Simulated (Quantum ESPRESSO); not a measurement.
# Strain and the band edges of CdSe

What does a small strain do to the gap and valleys of CdSe? The cell was relaxed beforehand at this level; its volume lies 6.0 % under that of the starting entry.

Program: Quantum ESPRESSO 7.5. Level of theory: DFT LDA, scalar-relativistic, plane waves, GBRV ultrasoft pseudopotentials. Results are calculated unless marked as measured.

This is a report of a sequence of runs, with most program output left out.

### 1. The starting structure

It takes space group F-43m (No. 216, cubic). The conventional cell has a = 6.015 Å, b = 6.015 Å, c = 6.015 Å, α = 90.00°, β = 90.00°, γ = 90.00°. Nearest to Cd lie 4 Se at 2.60 Å. Se has 4 Cd at 2.60 Å nearest. Farther neighbours and most contacts between anions are not listed.

### 2. Ground state

The self-consistent density of the unstrained cell, on which its band runs build.

scf.in

```
&CONTROL
  calculation = 'scf'
  prefix      = 'x'
  outdir      = './tmp'
  pseudo_dir  = './pseudo'
  tprnfor     = .true.
  tstress     = .true.
/
&SYSTEM
  ibrav       = 0
  nat         = 2
  ntyp        = 2
  ecutwfc     = 40.0
  ecutrho     = 240.0
  occupations = 'smearing'
  smearing    = 'gaussian'
  degauss     = 0.002
/
&ELECTRONS
  conv_thr         = 1.0d-12
  mixing_beta      = 0.7
  electron_maxstep = 100
/
ATOMIC_SPECIES
 Cd    112.4140  Cd.upf
 Se     78.9710  Se.upf
CELL_PARAMETERS angstrom
     0.000000000    3.007511480    3.007511480
     3.007511480    0.000000000    3.007511480
     3.007511480    3.007511480    0.000000000
ATOMIC_POSITIONS crystal
 Cd     0.000000000   0.000000000   0.000000000
 Se     0.750000000   0.750000000   0.750000000
K_POINTS automatic
 10 10 10 0 0 0
```

The run is started by

```bash
> OMP_NUM_THREADS=1 mpirun -n 4 pw.x -nk 4 -in scf.in > scf.out
```

It took 11 s on 4 MPI ranks of Arm Neoverse V1, shared host; peak memory 0.08 GiB; 44 s of CPU time.

This step gave:

```yaml
free_energy: -2146.7945 eV
energy_per_atom: -1073.3972 eV
volume_per_atom: 27.20 Å³
pressure: -0.1400 GPa
gap_on_the_ground_state_mesh: 0.3647 eV
```

At this level the gap is 0.36 eV on the k-mesh of the self-consistent run, which can miss the band edges.

### 3. Effective masses

The curvature is taken from levels at small steps around each extremum, in 13 directions and at two step lengths.

bands.in

```
&CONTROL
  verbosity = 'high'
  calculation = 'bands'
  prefix      = 'x'
  outdir      = './tmp'
  pseudo_dir  = './pseudo'
/
&SYSTEM
  nbnd = 17
  ibrav       = 0
  nat         = 2
  ntyp        = 2
  ecutwfc     = 40.0
  ecutrho     = 240.0
  occupations = 'smearing'
  smearing    = 'gaussian'
  degauss     = 0.002
/
&ELECTRONS
  diago_full_acc = .true.
  diago_thr_init = 1.0d-9
  conv_thr         = 1.0d-12
  mixing_beta      = 0.7
  electron_maxstep = 100
/
ATOMIC_SPECIES
 Cd    112.4140  Cd.upf
 Se     78.9710  Se.upf
CELL_PARAMETERS angstrom
     0.000000000    3.007511480    3.007511480
     3.007511480    0.000000000    3.007511480
     3.007511480    3.007511480    0.000000000
ATOMIC_POSITIONS crystal
 Cd     0.000000000   0.000000000   0.000000000
 Se     0.750000000   0.750000000   0.750000000
K_POINTS crystal
 106
   0.000000000  0.000000000  0.000000000 1
   0.000000000  0.003829283  0.003829283 1
   0.003829283  0.000000000  0.003829283 1
   0.003829283  0.003829283  0.000000000 1
   0.002707712  0.002707712  0.005415423 1
  -0.002707712  0.002707712  0.000000000 1
   0.002707712  0.005415423  0.002707712 1
  -0.002707712  0.000000000  0.002707712 1
      [... 98 more points cut here ...]
```

The run is started by

```bash
> OMP_NUM_THREADS=1 mpirun -n 4 pw.x -nk 4 -in bands.in > bands.out
```

It took 18 s on 4 MPI ranks; peak memory 0.09 GiB; 70 s of CPU time.

Numbers from this step:

```yaml
gap: 0.3646 eV
least_direct_gap_at_the_extrema: 0.3646 eV
```

Principal masses from central differences at 0.008 and 0.03 1/Å; none where several bands meet, where no mass tensor could be fitted or where the gap at the point is too small for a parabola; 0.04 and 0.08 1/Å away from Γ, extrapolated to zero step, since the plane-wave count jumps with k. Band extrema:

```
      band  point  k1  k2  k3  valleys in the zone  degeneracy  E - E_VBM (eV)  direct gap there (eV)  m1 (m_e)  m2 (m_e)  m3 (m_e)  DOS mass of one valley (m_e)  conductivity mass (m_e)  non-parabolicity (1/eV)
conduction      Γ   0   0   0                    1           1          0.3646                 0.3646    0.0367    0.0367    0.0367                        0.0367                   0.0367                      2.5
   valence      Γ   0   0   0                    1           3               0                 0.3646         -         -         -                             -                        -                        -
```

The refined gap is 0.365 eV, within a few meV of the value on the ground-state mesh. The valence top is threefold here, which spin–orbit coupling would split.

### 4. Ground state of the strained cell: uniform, +1 %

Uniform scaling of the cell gives the volume potentials and the stiffness against it.

The cell differs from the one that the last finished run ended in (a 4.253 → 4.296 Å, b 4.253 → 4.296 Å, c 4.253 → 4.296 Å).

scf.in, as its differences from that of step 2:

```diff
@@ -19,3 +19,3 @@
 &ELECTRONS
-  conv_thr         = 1.0d-12
+  conv_thr         = 1.0d-10
   mixing_beta      = 0.7
@@ -27,5 +27,5 @@
 CELL_PARAMETERS angstrom
-     0.000000000    3.007511480    3.007511480
-     3.007511480    0.000000000    3.007511480
-     3.007511480    3.007511480    0.000000000
+     0.000000000    3.037586595    3.037586595
+     3.037586595    0.000000000    3.037586595
+     3.037586595    3.037586595    0.000000000
 ATOMIC_POSITIONS crystal
@@ -34,2 +34,2 @@
 K_POINTS automatic
- 10 10 10 0 0 0
+ 8 8 8 0 0 0
```

The run is started by

```bash
> OMP_NUM_THREADS=1 mpirun -n 4 pw.x -nk 4 -in scf.in > scf.out
```

The job ended after 6.8 s (4 MPI ranks; peak memory 0.31 GiB).

The run ends at a pressure of -1.75 GPa.

### 5. Strained cell: uniform, +1 %

The levels at the band extrema in this cell.

bands.in

```
&CONTROL
  verbosity = 'high'
  calculation = 'bands'
  prefix      = 'x'
  outdir      = './tmp'
  pseudo_dir  = './pseudo'
/
&SYSTEM
  nbnd = 17
  ibrav       = 0
  nat         = 2
  ntyp        = 2
  ecutwfc     = 40.0
  ecutrho     = 240.0
  occupations = 'smearing'
  smearing    = 'gaussian'
  degauss     = 0.002
/
&ELECTRONS
  diago_full_acc = .true.
  diago_thr_init = 1.0d-9
  conv_thr         = 1.0d-10
  mixing_beta      = 0.7
  electron_maxstep = 100
/
ATOMIC_SPECIES
 Cd    112.4140  Cd.upf
 Se     78.9710  Se.upf
CELL_PARAMETERS angstrom
     0.000000000    3.037586595    3.037586595
     3.037586595    0.000000000    3.037586595
     3.037586595    3.037586595    0.000000000
ATOMIC_POSITIONS crystal
 Cd     0.000000000   0.000000000   0.000000000
 Se     0.750000000   0.750000000   0.750000000
K_POINTS crystal
 2
   0.000000000  0.000000000  0.000000000 1
   0.000000000  0.000000000  0.000000000 1
```

The run is started by

```bash
> OMP_NUM_THREADS=1 mpirun -n 4 pw.x -nk 4 -in bands.in > bands.out
```

Run time: 1.5 s. Hardware: 4 MPI ranks; peak memory 0.31 GiB; 5.8 s of CPU time.

From the highest filled level of the list; bands 1 to 9 are filled. Levels at the listed points:

```
k1  k2  k3  band 7 (eV)  band 8 (eV)  band 9 (eV)  band 10 (eV)  band 11 (eV)  band 12 (eV)
 0   0   0            0            0            0        0.3066         5.773         5.773
 0   0   0            0            0            0        0.3066         5.773         5.773
```

### 6. Ground state of the strained cell: uniform, -1 %

The opposite sign, so that central differences cancel the even orders.

The cell differs from the one that the last finished run ended in (a 4.296 → 4.211 Å, b 4.296 → 4.211 Å, c 4.296 → 4.211 Å).

scf.in, as its differences from that of step 4:

```diff
@@ -27,5 +27,5 @@
 CELL_PARAMETERS angstrom
-     0.000000000    3.037586595    3.037586595
-     3.037586595    0.000000000    3.037586595
-     3.037586595    3.037586595    0.000000000
+     0.000000000    2.977436365    2.977436365
+     2.977436365    0.000000000    2.977436365
+     2.977436365    2.977436365    0.000000000
 ATOMIC_POSITIONS crystal
```

The run is started by

```bash
> OMP_NUM_THREADS=1 mpirun -n 4 pw.x -nk 4 -in scf.in > scf.out
```

Run time: 6.7 s. Hardware: 4 MPI ranks; peak memory 0.31 GiB; 26 s of CPU time.

The run ends at a pressure of 1.74 GPa.

### 7. Strained cell: uniform, -1 %

bands.in, as its differences from that of step 5:

```diff
@@ -29,5 +29,5 @@
 CELL_PARAMETERS angstrom
-     0.000000000    3.037586595    3.037586595
-     3.037586595    0.000000000    3.037586595
-     3.037586595    3.037586595    0.000000000
+     0.000000000    2.977436365    2.977436365
+     2.977436365    0.000000000    2.977436365
+     2.977436365    2.977436365    0.000000000
 ATOMIC_POSITIONS crystal
```

The run is started by

```bash
> OMP_NUM_THREADS=1 mpirun -n 4 pw.x -nk 4 -in bands.in > bands.out
```

The job ended after 1.5 s (4 MPI ranks; peak memory 0.31 GiB; 5.7 s of CPU time).

From the highest filled level of the list; bands 1 to 9 are filled. Levels at the listed points:

```
k1  k2  k3  band 7 (eV)  band 8 (eV)  band 9 (eV)  band 10 (eV)  band 11 (eV)  band 12 (eV)
 0   0   0            0            0            0        0.4217         5.763         5.763
 0   0   0            0            0            0        0.4217         5.763         5.763
```

### 8. Ground state of the strained cell: along z, +1 %

A stretch along z lowers the symmetry: it can split degenerate edges and shift valleys on the z axis against those on x and y.

The cell differs from the one that the last finished run ended in (a 4.211 → 4.275 Å, b 4.211 → 4.275 Å, c 4.211 → 4.253 Å, γ 60.0 → 59.7°).

scf.in, as its differences from that of step 6:

```diff
@@ -27,5 +27,5 @@
 CELL_PARAMETERS angstrom
-     0.000000000    2.977436365    2.977436365
-     2.977436365    0.000000000    2.977436365
-     2.977436365    2.977436365    0.000000000
+     0.000000000    3.007511480    3.037586595
+     3.007511480    0.000000000    3.037586595
+     3.007511480    3.007511480    0.000000000
 ATOMIC_POSITIONS crystal
```

The run is started by

```bash
> OMP_NUM_THREADS=1 mpirun -n 4 pw.x -nk 4 -in scf.in > scf.out
```

Elapsed: 11 s, on 4 MPI ranks; peak memory 0.31 GiB.

The run ends at a pressure of -0.70 GPa.

### 9. Strained cell: along z, +1 %

bands.in, as its differences from that of step 7:

```diff
@@ -29,5 +29,5 @@
 CELL_PARAMETERS angstrom
-     0.000000000    2.977436365    2.977436365
-     2.977436365    0.000000000    2.977436365
-     2.977436365    2.977436365    0.000000000
+     0.000000000    3.007511480    3.037586595
+     3.007511480    0.000000000    3.037586595
+     3.007511480    3.007511480    0.000000000
 ATOMIC_POSITIONS crystal
```

The run is started by

```bash
> OMP_NUM_THREADS=1 mpirun -n 4 pw.x -nk 4 -in bands.in > bands.out
```

Run time: 1.6 s. Hardware: 4 MPI ranks; peak memory 0.31 GiB.

From the highest filled level of the list; bands 1 to 9 are filled. Levels at the listed points:

```
k1  k2  k3  band 7 (eV)  band 8 (eV)  band 9 (eV)  band 10 (eV)  band 11 (eV)  band 12 (eV)
 0   0   0      -0.0336            0            0        0.3336         5.761         5.761
 0   0   0      -0.0336            0            0        0.3336         5.761         5.761
```

### 10. Ground state of the strained cell: along z, -1 %

The same strain reversed: the difference of the two runs gives the linear term.

The cell differs from the one that the last finished run ended in (a 4.275 → 4.232 Å, b 4.275 → 4.232 Å, α 60.2 → 59.8°, β 60.2 → 59.8°, γ 59.7 → 60.3°).

scf.in, as its differences from that of step 8:

```diff
@@ -27,4 +27,4 @@
 CELL_PARAMETERS angstrom
-     0.000000000    3.007511480    3.037586595
-     3.007511480    0.000000000    3.037586595
+     0.000000000    3.007511480    2.977436365
+     3.007511480    0.000000000    2.977436365
      3.007511480    3.007511480    0.000000000
```

The run is started by

```bash
> OMP_NUM_THREADS=1 mpirun -n 4 pw.x -nk 4 -in scf.in > scf.out
```

It took 11 s on 4 MPI ranks; peak memory 0.31 GiB; 42 s of CPU time.

The run ends at a pressure of 0.46 GPa.

### 11. Strained cell: along z, -1 %

bands.in, as its differences from that of step 9:

```diff
@@ -29,4 +29,4 @@
 CELL_PARAMETERS angstrom
-     0.000000000    3.007511480    3.037586595
-     3.007511480    0.000000000    3.037586595
+     0.000000000    3.007511480    2.977436365
+     3.007511480    0.000000000    2.977436365
      3.007511480    3.007511480    0.000000000
```

The run is started by

```bash
> OMP_NUM_THREADS=1 mpirun -n 4 pw.x -nk 4 -in bands.in > bands.out
```

Elapsed: 1.6 s, on 4 MPI ranks; peak memory 0.31 GiB.

From the highest filled level of the list; bands 1 to 9 are filled. Levels at the listed points:

```
k1  k2  k3  band 7 (eV)  band 8 (eV)  band 9 (eV)  band 10 (eV)  band 11 (eV)  band 12 (eV)
 0   0   0      -0.0332      -0.0332            0         0.361         5.746         5.748
 0   0   0      -0.0332      -0.0332            0         0.361         5.746         5.748
```

### 12. Ground state of the strained cell: shear along [111], +1 %

A shear along [111] gives the trigonal potential and C44. The ions follow it, since the sublattices can shift against each other.

The cell differs from the one that the last finished run ended in (a 4.232 → 4.296 Å, b 4.232 → 4.296 Å, c 4.253 → 4.296 Å, α 59.8 → 58.7°, β 59.8 → 58.7°, γ 60.3 → 58.7°).

relax.in

```
&CONTROL
  calculation   = 'relax'
  prefix        = 'x'
  outdir        = './tmp'
  pseudo_dir    = './pseudo'
  tprnfor       = .true.
  tstress       = .true.
  forc_conv_thr = 1.5d-04
  etot_conv_thr = 1.0d-06
  nstep         = 40
/
&SYSTEM
  ibrav       = 0
  nat         = 2
  ntyp        = 2
  ecutwfc     = 40.0
  ecutrho     = 240.0
  occupations = 'smearing'
  smearing    = 'gaussian'
  degauss     = 0.002
/
&ELECTRONS
  conv_thr         = 1.0d-10
  mixing_beta      = 0.7
  electron_maxstep = 100
/
&IONS
/
ATOMIC_SPECIES
 Cd    112.4140  Cd.upf
 Se     78.9710  Se.upf
CELL_PARAMETERS angstrom
     0.060150230    3.037586595    3.037586595
     3.037586595    0.060150230    3.037586595
     3.037586595    3.037586595    0.060150230
ATOMIC_POSITIONS crystal
 Cd     0.000000000   0.000000000   0.000000000
 Se     0.750000000   0.750000000   0.750000000
K_POINTS automatic
 8 8 8 0 0 0
```

The run is started by

```bash
> OMP_NUM_THREADS=1 mpirun -n 4 pw.x -nk 4 -in relax.in > relax.out
```

Elapsed: 47 s, on 4 MPI ranks; peak memory 0.31 GiB; 3.1 min of CPU time.

### 13. Strained cell: shear along [111], +1 %

bands.in

```
&CONTROL
  verbosity = 'high'
  calculation   = 'bands'
  prefix        = 'x'
  outdir        = './tmp'
  pseudo_dir    = './pseudo'
/
&SYSTEM
  nbnd = 17
  ibrav       = 0
  nat         = 2
  ntyp        = 2
  ecutwfc     = 40.0
  ecutrho     = 240.0
  occupations = 'smearing'
  smearing    = 'gaussian'
  degauss     = 0.002
/
&ELECTRONS
  diago_full_acc = .true.
  diago_thr_init = 1.0d-9
  conv_thr         = 1.0d-10
  mixing_beta      = 0.7
  electron_maxstep = 100
/
ATOMIC_SPECIES
 Cd    112.4140  Cd.upf
 Se     78.9710  Se.upf
CELL_PARAMETERS angstrom
     0.060150230    3.037586595    3.037586595
     3.037586595    0.060150230    3.037586595
     3.037586595    3.037586595    0.060150230
ATOMIC_POSITIONS crystal
 Cd    -0.002116113  -0.002116113  -0.002116113
 Se     0.752116113   0.752116113   0.752116113
K_POINTS crystal
 2
   0.000000000  0.000000000  0.000000000 1
   0.000000000  0.000000000  0.000000000 1
```

The run is started by

```bash
> OMP_NUM_THREADS=1 mpirun -n 4 pw.x -nk 4 -in bands.in > bands.out
```

Wall time 1.6 s (4 MPI ranks); peak memory 0.31 GiB; 6.2 s of CPU time.

From the highest filled level of the list; bands 1 to 9 are filled. Levels at the listed points:

```
k1  k2  k3  band 7 (eV)  band 8 (eV)  band 9 (eV)  band 10 (eV)  band 11 (eV)  band 12 (eV)
 0   0   0      -0.1512            0            0        0.3096         5.516         5.843
 0   0   0      -0.1512            0            0        0.3096         5.516         5.843
```

(Part 1 of 2 ends here.)

[Launcher and loader lines and one remark on files are left out of these logs.]

[Logs are printed without paths, hosts, clocks, repeated set-up lines and the standing remarks that a program may print on its own settings, such as how far it seeks lower states.]

[Hosts, paths, dates, database ids (printed as entryN), source tags and the programs' standing remarks are cut or masked in the printed files.]
